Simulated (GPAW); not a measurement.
Two runs for the Na K edge of atom 2 in Na2S (Fm-3m). Run A: GPAW, PBE, full core hole (charged cell), 12-atom cell with 6.5 Å between holes, 4×4×4 k points, dipole transitions, Gaussian full width 0.9 eV up to 4 eV, rising linearly to 3.5 eV at 25 eV. Run B differs in one choice.

Energy from the lowest empty level; intensity scaled to a mean of 1 over the first 20 eV:

| E (eV) | A | B |
| --- | --- | --- |
| -2.0 | 0.00 | 0.00 |
| -1.5 | 0.00 | 0.00 |
| -1.0 | 0.00 | 0.00 |
| -0.5 | 0.00 | 0.00 |
| 0.0 | 0.00 | 0.00 |
| 0.5 | 0.02 | 0.01 |
| 1.0 | 0.09 | 0.03 |
| 1.5 | 0.38 | 0.14 |
| 2.0 | 1.09 | 0.41 |
| 2.5 | 1.61 | 0.59 |
| 3.0 | 1.36 | 0.55 |
| 3.5 | 0.89 | 0.77 |
| 4.0 | 1.54 | 1.16 |
| 4.5 | 2.45 | 2.17 |
| 5.0 | 2.45 | 2.86 |
| 5.5 | 1.50 | 2.02 |
| 6.0 | 0.93 | 1.52 |
| 6.5 | 0.98 | 1.55 |
| 7.0 | 0.97 | 1.28 |
| 7.5 | 0.87 | 0.85 |
| 8.0 | 0.82 | 0.68 |
| 8.5 | 0.85 | 0.84 |
| 9.0 | 0.86 | 1.09 |
| 9.5 | 0.85 | 1.15 |
| 10.0 | 0.87 | 1.00 |
| 10.5 | 0.87 | 0.85 |
| 11.0 | 0.84 | 0.87 |
| 11.5 | 0.85 | 0.96 |
| 12.0 | 0.94 | 1.01 |
| 12.5 | 1.06 | 0.99 |
| 13.0 | 1.13 | 0.96 |
| 13.5 | 1.14 | 1.03 |
| 14.0 | 1.12 | 1.17 |
| 14.5 | 1.09 | 1.28 |
| 15.0 | 1.04 | 1.24 |
| 15.5 | 0.97 | 1.10 |
| 16.0 | 0.90 | 0.96 |
| 16.5 | 0.85 | 0.89 |
| 17.0 | 0.85 | 0.90 |
| 17.5 | 0.86 | 0.94 |
| 18.0 | 0.88 | 0.96 |
| 18.5 | 0.90 | 0.94 |
| 19.0 | 0.90 | 0.89 |
| 19.5 | 0.89 | 0.85 |
| 20.0 | 0.86 | 0.84 |
| 20.5 | 0.80 | 0.84 |
| 21.0 | 0.74 | 0.85 |
| 21.5 | 0.68 | 0.84 |
| 22.0 | 0.64 | 0.81 |
| 22.5 | 0.61 | 0.77 |
| 23.0 | 0.60 | 0.73 |
| 23.5 | 0.59 | 0.70 |
| 24.0 | 0.58 | 0.67 |
| 24.5 | 0.56 | 0.65 |
| 25.0 | 0.54 | 0.62 |
| 25.5 | 0.50 | 0.58 |
| 26.0 | 0.45 | 0.52 |
| 26.5 | 0.40 | 0.47 |
| 27.0 | 0.36 | 0.42 |
| 27.5 | 0.34 | 0.38 |
| 28.0 | 0.33 | 0.37 |
| 28.5 | 0.34 | 0.37 |
| 29.0 | 0.37 | 0.38 |
| 29.5 | 0.40 | 0.40 |
| 30.0 | 0.43 | 0.42 |
| 30.5 | 0.45 | 0.45 |
| 31.0 | 0.47 | 0.47 |
| 31.5 | 0.48 | 0.48 |

The database entry behind the starting cell differs from later determinations by our own check (about 0.15 % long), so it need not match the best structure at ambient conditions.

Question: What was changed?
a) the broadening
b) the size of the supercell
c) the volume of the cell
d) the plane-wave cutoff

(b): run B changes the supercell atoms from 12 to 3, and the k mesh follows the cell. Against the first run the r.m.s. difference is 28 %. The highest intensity below 16 eV goes from 4.8 eV (2.60) to 4.9 eV (2.87). Other settings could leave a like mark; this is the one that was changed.

Run times and hardware (GPAW, PBE, Na2S, cutoff 500 eV), all on 4 MPI ranks of Arm Neoverse V2, shared host:

| run | atoms | k-mesh | spectrum's k-mesh | empty bands | core hole | wall time |
| --- | --- | --- | --- | --- | --- | --- |
| SCF | 3 | 7×7×7 | – | – | – | 4.2 s |
| core-level spectrum | 12 | 3×3×3 | 4×4×4 | 169 | FCH | 2.6 min |
| core-level spectrum | 3 | 5×5×5 | 6×6×6 | 45 | FCH | 8.1 s |

[Hosts, paths, dates, database ids (printed as entryN), source tags and the programs' standing remarks are cut or masked in the printed files.]

[Lists of maxima count a maximum above −3 eV only where it reaches 4 % of the highest in the window and stands out from its surroundings by 2 % of it (1.5 % where it reaches 55 %); shoulders and weaker maxima are passed over, and of the rest the first, up to two pre-edge ones and the few strongest are named.]
